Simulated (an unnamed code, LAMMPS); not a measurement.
# Settings and their price: glassy 67P2O5-33MgO (mol %) (80 atoms)

Density of this cell: 2.44 g/cm³. The cell holds 80 atoms: 20 P, 5 Mg and 55 O. Its edges and angles: a = 10.335 Å, b = 10.335 Å, c = 10.335 Å, α = 90.0°, β = 90.0°, γ = 90.0°. 80 atoms (20 P, 5 Mg, 55 O) placed at random at 2.44 g/cm³, melted at 4000 K for 10 ps at fixed volume with the Morse and Coulomb pair potential with partial charges (Pedone, Malavasi, Menziani, Cormack and Segre, J. Phys. Chem. B 110, 11780 (2006)). Quenched from 4000 K to 300 K at 25 K/ps and fixed volume, held 5 ps.

Geometry: as built.

Reference run: Kohn-Sham DFT, PBE, PAW (set soft_2), plane waves (unnamed code), cutoff 420 eV, Γ point, fermi-dirac smearing of 0.05 eV.

```
r.m.s. force component                           : 1.336 eV/Å
pressure                                         : -0.4414 GPa
gap (highest filled to lowest empty level) : 2.028 eV
SCF cycles                                       : 10
time                                             : 14 s on 4 threads of Arm Neoverse V2, shared host
```

Q: Estimate how much each variant changes the results, and its time and memory.
- accuracy high
- functional RPBE
- cutoff 600 eV
- k-mesh 2×2×2
- charge -1 (smearing 0.025 eV, spin polarised)
- functional HSE06
- dispersion D3(BJ)+ATM
- cutoff 500 eV

Each row is set against the plane-wave reference (Kohn-Sham DFT, PBE, PAW (set soft_2), plane waves; r.m.s. force component 1.34 eV/Å). Energies are set beside the reference only for runs with its functional, potentials and electron count. The program adds a Pulay correction for the finite basis to its stress, so pressure follows the cutoff otherwise than in a code without one. Times are for 4 threads of Arm Neoverse V2, shared host. The reference's time includes grids, which some other runs skip.

```
                                          run  Δ force, r.m.s. (meV/Å)  share of r.m.s. force (%)  Δ energy (meV/atom)  Δ pressure (GPa)  Δ gap (eV)  cycles     time  host memory (GiB)
                                    reference                        -                          -                    -                 -           -      10     14 s                1.3
                                accuracy high                    0.013                      0.001                    0                 0           0      13     16 s                1.4
                              functional RPBE                     75.8                       5.67                    -              3.00      0.0377      10     13 s                1.3
                                cutoff 600 eV                    0.979                     0.0733                -4.18            0.0175      7.0e-4      10     23 s                2.0
                                 k-mesh 2×2×2                     7.55                      0.565                -1.00            0.0189     -7.0e-4      10    2 min                6.3
charge -1 (smearing 0.025 eV, spin polarised)                      193                       14.5                    -                 -           -      15     35 s                2.1
                             functional HSE06                      322                       24.1                    -             -6.05        1.74      17  3.2 min                2.9
                        dispersion D3(BJ)+ATM                     10.4                      0.780                    -             -1.53           0      10     15 s                1.3
                                cutoff 500 eV                    0.981                     0.0735                -3.58            0.0204       0.001      10     18 s                1.6
```

Among the changes of functional, dispersion, potentials or spin set against this reference, functional HSE06 moves the forces most, by 322 meV/Å r.m.s. (24 %). Among numerical settings the force difference runs from 0.013 meV/Å (accuracy high) to 7.5 meV/Å (k-mesh 2×2×2). The gap changes by +1.74 eV with HSE06. 

[Logs are printed without paths, hosts, clocks, repeated set-up lines and the standing remarks that a program may print on its own settings, such as how far it seeks lower states.]

[Hosts, paths, dates, database ids (printed as entryN), source tags and the programs' standing remarks are cut or masked in the printed files.]
